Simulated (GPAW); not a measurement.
# NaCuO2 (C2/m): one start, several treatments of the self-energy

Wanted: the gap of NaCuO2 (C2/m) under several approximations, with cost.

Method: LDA and many-body steps on it, plane waves, in GPAW 26.7.0.

Report form: the programs' logs are mostly left out.

## 1. Set-up

It takes space group C2/m (No. 12, monoclinic). The conventional cell has a = 6.354 Å, b = 2.748 Å, c = 6.104 Å, α = 90.00°, β = 120.76°, γ = 90.00°. Nearest to Na lie 6 O at 2.31 to 2.39 Å. Nearest to Cu lie 4 O at 1.85 Å. Nearest to O lie 2 Cu at 1.85 Å and 3 Na at 2.31 to 2.39 Å. Farther neighbours and most contacts between anions are not listed.

Structure file:

```xyz
4
Lattice="3.1770 -1.3740 0.0000 3.1770 1.3740 0.0000 -3.1216 0.0000 5.2458" Properties=species:S:1:pos:R:3 pbc="T T T"
Na    1.6162    0.0000    2.6229
Cu    0.0000    0.0000    0.0000
O     3.4439    0.0000    1.2065
O    -0.2115    0.0000    4.0393
```

The cell and positions come from the Crystallography Open Database and are kept as given unless a step says otherwise.

## 2. Empty states on the mesh, 4×4×2 mesh, 64 bands

This step: GPAW 26.7.0; DFT, LDA, plane waves, PAW.

The sums over transitions need many empty states on a uniform mesh; this step solves for them.

run.py reads:

```python
import json
import numpy as np
from gpaw.mpi import world
from gpaw import GPAW

calc = GPAW('gs.gpw').fixed_density(kpts={'size': (4, 4, 2), 'gamma': True},
    nbands=74,
    convergence={'bands': 64},
    txt='nscf.txt')
calc.write('full.gpw', mode='all')
res = {}
kpts = calc.get_ibz_k_points()
res['kpts'] = kpts
res['eigenvalues'] = [calc.get_eigenvalues(kpt=k) for k in range(len(kpts))]
res['n_electrons'] = calc.get_number_of_electrons()

if world.rank == 0:
    with open('result.json', 'w') as f:
        json.dump(res, f, default=lambda x: x.tolist())
```

Launch:

```console
> mpirun -n 4 gpaw python run.py
```

Run time: 11 s. Hardware: 4 MPI ranks of Arm Neoverse V2, shared host; peak memory 0.78 GiB.

Numbers from this step:

- gap: 0.5186 eV
- k of the valence top: 0, 0, 0.5
- k of the conduction bottom: 0.25, 0, 0.5
- least direct gap: 0.9934 eV
- k points computed: 14
- lowest point of the top converged band, above the valence top: 54.7814 eV

On this mesh the gap is 0.519 eV.

## 3. G0W0, Godby-Needs plasmon pole

G0W0 replaces the xc potential by the self-energy, built once from these orbitals. Only a window of levels is corrected, while the sums run over the empty bands that the input names.

This step: G0W0 with a vertex from the rALDA kernel on LDA, plane waves, PAW.

run.py reads:

```python
import json
import numpy as np
from gpaw.mpi import world
from gpaw.response.g0w0 import G0W0

gw = G0W0('full.gpw',
    filename='gw',
    kpts=[0, 1, 5],
    bands=(13, 17),
    ecut=65,
    nbands=54,
    integrate_gamma='WS',
    ppa=True,
    xc='rALDA',
    fxc_mode=None,
    fxc_modes=['GWP', 'GWS', 'GWG'],
    do_GW_too=True)
gw.calculate()
res = {mode: {k: v for k, v in r.items() if k != 'sigma_eskwn'}
       for mode, r in gw.all_results.items()}

if world.rank == 0:
    with open('result.json', 'w') as f:
        json.dump(res, f, default=lambda x: x.tolist())
```

Launch:

```console
> mpirun -n 4 gpaw python run.py
```

It took 40 s on 4 MPI ranks; peak memory 1.9 GiB.

This step gave:

```yaml
gap_with_the_vertex_in_the_polarisability: 2.019 eV
gap_with_the_vertex_in_the_self_energy: 2.595 eV
gap_with_the_vertex_in_both: 2.305 eV
g0w0_gap_on_the_points_computed: 2.338 eV
least_direct_g0w0_gap_on_the_computed_points: 2.762 eV
z_at_the_valence_top: 0.7251
z_at_the_conduction_bottom: 0.7377
starting_gap_on_the_mesh: 0.5186 eV
k_of_the_valence_top: 0, 0, 0.5
k_of_the_conduction_bottom: 0.25, 0, 0.5
```

The gap on the mesh goes from 0.52 eV to 2.34 eV, a correction of +1.82 eV.

## 4. G0W0 with rALDA vertex

Edit run.py of step 3 so:

```diff
@@ -9,4 +9,4 @@
     bands=(13, 17),
-    ecut=65,
-    nbands=54,
+    ecut=39,
+    nbands=25,
     integrate_gamma='WS',
@@ -14,5 +14,3 @@
     xc='rALDA',
-    fxc_mode=None,
-    fxc_modes=['GWP', 'GWS', 'GWG'],
-    do_GW_too=True)
+    fxc_mode='GWG')
 gw.calculate()
```

Launch:

```console
> mpirun -n 4 gpaw python run.py
```

Run time: 13 s. Hardware: 4 MPI ranks; peak memory 1.5 GiB.

Numbers from this step:

```
quasiparticle gap on the points computed              : 2.712 eV
least direct quasiparticle gap on the computed points : 3.041 eV
Z at the valence top                                  : 0.7052
Z at the conduction bottom                            : 0.7233
starting gap on the mesh                              : 0.5186 eV
k of the valence top                                  : 0, 0, 0.5
k of the conduction bottom                            : 0.25, 0, 0.5
```

Against G0W0 in GPAW (4×4×2 mesh, 54 bands, screening to 65 eV, Godby-Needs plasmon pole), the gap moves by +0.374 eV.

## 5. The runs together

Times are wall times on 4 MPI ranks of Arm Neoverse V2, shared host, good to a factor of about two.

```csv
run,mesh,bands,screening cutoff (eV),DFT gap (eV),gap on the mesh (eV),direct (eV),time
"G0W0, Godby-Needs plasmon pole",4×4×2,54,65,0.519,2.338,2.762,40 s
G0W0 with rALDA vertex,4×4×2,25,39,0.519,2.712,3.041,13 s
```

## 6. Summary of results

```json
{"G0W0, Godby-Needs plasmon pole": "2.338 eV", "G0W0 with rALDA vertex": "2.712 eV", "known limits": "not at the basis limit; d shell near the gap, gap tends to lie low; coarse k mesh"}
```

G0W0 with rALDA vertex: +0.374 eV against G0W0, Godby-Needs plasmon pole, at other bands or cutoff, so not like for like. With the rALDA kernel as a vertex the gap is 2.02 eV (in the polarisability), 2.60 eV (in the self-energy) and 2.30 eV (in both), against 2.34 eV without. Bands and cutoff are finite, so the gap is not at the basis limit. The miss can reach some tenths of an eV and take either sign; the mesh is an error of its own. These stock PAW sets were not made for GW. In the G0W0 runs levels were corrected at 3 k points alone, so a gap called «on the mesh» is the least over those, and an edge elsewhere would be missed. The 4×4×2 mesh is coarse for this cell, which bears on the long-range parts of exchange and screening. Mesh or cutoff lie under what a gap needs, so these runs test behaviour and cost; their gaps are not to be quoted. A d shell, filled or nearly so, lies near the gap. One-shot GW converges very slowly in bands there, not always from below, and on a semilocal start the gap tends to come out low; starts rich in exact exchange can overshoot instead.

[Paths, hosts, dates, memory and timing lines, banners, echoed tables and standing remarks are left out of the program output.]

[Logs are printed without paths, hosts, clocks, repeated set-up lines and the standing remarks that a program may print on its own settings, such as how far it seeks lower states.]

[Runs of the session that timed out or met a known fault of the program may be left out.]

[Hosts, paths, dates, database ids (printed as entryN), source tags and the programs' standing remarks are cut or masked in the printed files.]
